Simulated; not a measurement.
# CuI (Marshite): second-harmonic generation and kin

Aim: the second-order susceptibility of CuI (Marshite), which has no centre of inversion. The cell comes from an older database entry, whose edges can differ from later determinations, mostly by under a per cent.

Main program and level: unnamed code; DFT, PBE, plane-wave PAW, default files, scalar-relativistic, independent-particle optical response without local fields.

The database entry behind the starting cell differs from later determinations by our own check (about 0.15 % long (mineral sample)), so it need not match the best structure at ambient conditions.

### Step 1. The structure

The structure is cubic, space group F-43m (No. 216). The conventional cell has a = 6.063 Å, b = 6.063 Å, c = 6.063 Å, α = 90.00°, β = 90.00°, γ = 90.00°. Nearest to I lie 4 Cu at 2.63 Å. Cu has 4 I at 2.63 Å nearest. Farther neighbours and most contacts between anions are not listed.

### Step 2. Ground state and bands

The self-consistent density comes first; it also tells whether there is a gap, which decides the occupations and the need for a Drude term.

This step: DFT, PBE, plane-wave PAW, default files, scalar-relativistic, ground state.

The input, input.yaml:

```yaml
crystal:
  lattice:
    - [0.0, 3.0315, 3.0315]
    - [3.0315, 0.0, 3.0315]
    - [3.0315, 3.0315, 0.0]
  atoms:
    - { symbol: I, position: [0.0, 0.0, 0.0] }
    - { symbol: Cu, position: [0.75, 0.75, 0.75] }
kpoints:
  mp_grid: { grid: [6, 6, 6] }
  band_path:
    path:
      - [[0.0, 0.0, 0.0], [0.5, 0.0, 0.5], [0.5, 0.25, 0.75], [0.375, 0.375, 0.75], [0.0, 0.0, 0.0], [0.5, 0.5, 0.5], [0.625, 0.25, 0.625], [0.5, 0.25, 0.75], [0.5, 0.5, 0.5], [0.375, 0.375, 0.75]]
      - [[0.625, 0.25, 0.625], [0.5, 0.0, 0.5]]
    npoints: 6
scf:
  occupations: { method: fermi_dirac, width: 0.05 }
  n_extra_bands: 6
hamiltonian:
  xc: pbe
  pseudopotentials: { kind: paw }
output:
  forces: true
  stress: true
  populations: true
  write_bands: true
  write_density: true
  write_potential: true
  elf: true
  volumetric_format: npy
```

Command:

```console
$ dft run input.yaml --threads 4 --pin off --max-ram 8192MiB --backend cpu --events-out ev --progress --plain --runs-dir out
```

Numbers of over 12 decimals in the logs are rounded to 6 here.

The program printed:

```text
[...]
Crystal: 2 atoms, lattice volume = 55.719 Å³
Basis set: ecut = 420 eV, 1067 PW (Γ), exchange–correlation on 60×60×60 points (8 copies of the dense FFT grid, shifted against one another)
Bands: 24, of which v1, the nominal top of the filled ones, is band 18 counted from 1 (17 counted from 0)
[...]
Space group: F-43m (ITA 216), of the structure as read, at distance tolerance 3.8e-5 Å
k-points: 16 of 216 (time reversal used)
[...]
preconditioner: auto → none  [insulator: Δε(μ)=1.133 eV  Ē_g=10.437 eV  σ=0.050 eV  W_gap=1.00  n_scr=14 (ndim 8)  ℏωp=21.1 eV  f_vac=0.179  D(μ)=0.00/eV (n_scr^D=0)  ε∞_Penn≈5.1]
[...]
SCF 1 converged in 6 iterations: F = -14138.363596 eV  dr2 = 6.45e-9
[...]
SCF converged after 6 iterations
Free energy (F): -14138.363596 eV
[...]
Fermi energy:    8.748150 eV
[...]
```

Run time: 1.9 s. Hardware: 4 threads of Arm Neoverse V1, shared host; peak memory 0.35 GiB.

Read-outs, printed or worked out from the files:

* free energy: -14138.3636 eV
* Fermi energy: 8.748 eV
* gap by band count: 1.121 eV
* electrons: 36
* symmetry operations: 24
* pressure: 0.3333 GPa
* volume: 55.72 Å³
* gap on the path: 1.121 eV
* least direct gap on the path: 1.121 eV

There is a gap, 1.12 eV on the path. The cell is left with a pressure of 0.3 GPa, as it stands unrelaxed at this level.

### Step 3. Spectrum

The spectrum is a sum over vertical transitions between filled and empty bands at the fixed density, so many empty bands are needed.

This step: DFT, PBE, plane-wave PAW, default files, scalar-relativistic, independent-particle optical response without local fields.

input.yaml, the sections that differ from step 2:

```yaml
kpoints:
  mp_grid: { grid: [6, 6, 6] }
scf:
  occupations: { method: fixed }
output:
  optics:
    e_range: [0, 20]
    de: 0.05
    sigma: 0.15
    nscf_kmesh: { grid: [8, 8, 8] }
    bands: { spectra_wanted_up_to: 20 }
# crystal, hamiltonian: as in step 2
```

The program printed:

```text
[...]
Crystal: 2 atoms, lattice volume = 55.719 Å³
Basis set: ecut = 420 eV, 1067 PW (Γ)
Bands: 22, of which v1, the nominal top of the filled ones, is band 18 counted from 1 (17 counted from 0)
Symmetry: 24 space group operations
[...]
k-points: 16 of 216 (time reversal used)
[...]
SCF iter   1: F=—  HF=-14138.363665 eV  |F-HF|=—  |Δ(HF+E_count)|=         —  Δρ=1.30e-3  dr2=7.13e-4  ethr=1.77e-3  ⟨swp⟩=5.1  Hψ=1430  notcnv=0  defer=28
[...]
SCF iter  10: F=-14138.363597 eV  HF=-14138.363597 eV  |F-HF|=7.28e-12  |Δ(HF+E_count)|=  3.64e-12  Δρ=2.91e-8  dr2=3.02e-13  ethr=1.00e-12  ⟨swp⟩=6.3  Hψ=1220  notcnv=0
SCF 1 converged in 10 iterations: F = -14138.363597 eV  dr2 = 3.02e-13
[...]
NSCF: frozen V_eff on 29 k-points
output.optics: what the bands over the 46 summed would add to eps1, eps2 and the energy-loss function is held between a lower and an upper bound (9 Lanczos steps). eps1, eps2 and their loss function (loss_summed_bands) are given on every row as the summed bands alone make them. Along an axis, on a row where the two bounds hold the loss function to about 1 % of the greater of itself and 0.5 % of |1/eps|, its cell (loss_completed) is given, with the completed eps1 and eps2 that it is formed of (a cell that is left empty reads nan in the table and null in the record). The two bounds hold it so along every axis on all 401 rows up to 20.000 eV. [rest of the remark cut]
SCF converged after 10 iterations
Free energy (F): -14138.363597 eV
[...]
Internal energy: -14138.363597 eV  (E = F + TS)
E sigma→0 (E₀):  -14138.363597 eV
Fermi energy:    8.157442 eV
[...]
--- Band table (eV; the first three rows and the last of 16) ---
  k-point 0: bands = [... 14 lower, 6.3085, 8.1574, 8.1574, 8.1574, 9.2782, 13.0325, 13.0325, 13.0325]
  k-point 1: bands = [... 14 lower, 6.2996, 7.2909, 7.9641, 7.9641, 10.2071, 13.0299, 13.3802, 13.3802]
  k-point 2: bands = [... 14 lower, 6.3106, 6.6040, 7.6175, 7.6175, 10.3875, 13.6406, 13.6406, 14.5709]
  k-point 15: bands = [... 14 lower, 6.2660, 6.3912, 6.5815, 6.8618, 12.0144, 12.0595, 15.2502, 15.3167]
```

It took 14 s on 4 threads; peak memory 0.74 GiB; 53 s of CPU time.

This step gave:

* electronic dielectric constant ε∞, mean over x, y and z (by symmetry where fewer were run): 6.800
* absorption onset, first axis (α over 10⁴ cm⁻¹, or the direct gap if that lies higher): 1.201 eV
* main peak of Im epsilon, first axis: 6.893 eV
* photocurrent from vertical transitions in a film 500 nm thick on a perfect mirror (two passes), AM1.5G, no front reflection, all carriers collected: 39.30 mA/cm²
* least direct gap on the mesh: 1.121 eV
* bands summed: 46
* spectra valid up to: 29.15 eV
* program's estimate of the k-sum error in Im epsilon: 0.08 %
* electrons in the f-sum: 18.40

The Im ε, any direction has structure finer than the step of the table below, so its rows give means over 1 eV, whole bins alone (the curve runs from 0 to 20 eV). Peaks (eV: height): 4.3: 10.5, 6.0: 10.1, 6.9: 12.5.

Im ε, any direction against photon energy; means over each step:

```csv
photon energy (eV),"Im ε, any direction"
1,0.266
2,1.24
3,3.55
4,5.66
5,5.45
6,8.03
7,9.13
8,3.71
9,4.02
10,2.45
11,1.30
12,1.17
13,1.02
14,0.871
15,0.798
16,0.644
17,0.624
18,0.519
19,0.432
```

### Step 4. Second-order susceptibility

The static χ(2) follows from first-order wave functions by the 2n+1 theorem, local fields included.

This step: DFT, PBE, plane-wave PAW, default files, scalar-relativistic, static second-order response by perturbation theory.

input.yaml, the sections that differ from step 3:

```yaml
dielectric:
  raman: true
# crystal, kpoints, scf, hamiltonian: as in step 3
# output: removed
```

The program printed:

```text
[...]
Crystal: 2 atoms, lattice volume = 55.719 Å³
Basis set: ecut = 420 eV, 1067 PW (Γ), exchange–correlation on 60×60×60 points (8 copies of the dense FFT grid, shifted against one another)
Bands: 22, of which v1, the nominal top of the filled ones, is band 18 counted from 1 (17 counted from 0)
[...]
k-points: 46 of 216 (irreducible under 4 space group operations, time reversal used)
[...]
SCF 1 converged in 8 iterations: F = -14138.363596 eV  dr2 = 8.92e-11
[...]
DFPT response loops at Γ: preconditioner auto → none (the input reference at scf.mixing.eps_inf says where Resta's filter doesn't serve); β = 0.50; Broyden in place of MSR1
[...]
Bands: 19, of which v1, the nominal top of the filled ones, is band 18 counted from 1 (17 counted from 0)
k-points: 60
[...]
SCF 1 converged in 6 iterations: F = -14138.365186 eV  dr2 = 6.70e-11
[...]
SCF converged after 8 iterations
Free energy (F): -14138.363596 eV
[...]
Fermi energy:    8.157436 eV
[...]
ε∞ (high-frequency dielectric tensor):
[...]
solved inside a basis spanned on kpoints, on 8×8×8 k-points transformed towards the longest dipole: ε∞ is read to err by 1.8e-2, Z* by 2.0e-2 e (field_mesh: kpoints solves on kpoints); Z* is corrected for what the basis lacks
[...]
```

Elapsed: 2 min, on 4 threads; peak memory 0.93 GiB.

This step gave:

| Item | Value |
| --- | --- |
| largest chi(2) component at low energy | 0.4802 pm/V |

Static second-order susceptibility; symmetry ties some of these components together. Chi2, by row:

```csv
component,χ(2) (pm/V),d (pm/V)
xyz,-0.48,-0.24
```

### Step 5. Results

```
gap on the path                                                                                                                                     : 1.12 eV
least direct gap on the path                                                                                                                        : 1.12 eV
electronic dielectric constant ε∞, mean over x, y and z (by symmetry where fewer were run) (independent particles)                                  : 6.80
absorption onset, first axis (α over 10⁴ cm⁻¹, or the direct gap if that lies higher)                                                               : 1.20 eV
main peak of Im epsilon, first axis                                                                                                                 : 6.89 eV
photocurrent from vertical transitions in a film 500 nm thick on a perfect mirror (two passes), AM1.5G, no front reflection, all carriers collected : 39.3 mA/cm²
largest chi(2) component at low energy (second-order susceptibility)                                                                                : 0.480 pm/V
```

**Reading.** The largest component at low energy is 0.480 pm/V. In the base spectrum excitons and phonon-assisted transitions are missing, and so are local fields; PBE gaps are as a rule too small, which pulls the onset down and ε∞ up. In the base run ε includes the program's bounded estimate of what the bands above those summed add. Spin-orbit coupling is left out although heavy atoms are present.

[Logs are printed without paths, hosts, clocks, repeated set-up lines and the standing remarks that a program may print on its own settings, such as how far it seeks lower states.]

[Hosts, paths, dates, database ids (printed as entryN), source tags and the programs' standing remarks are cut or masked in the printed files.]
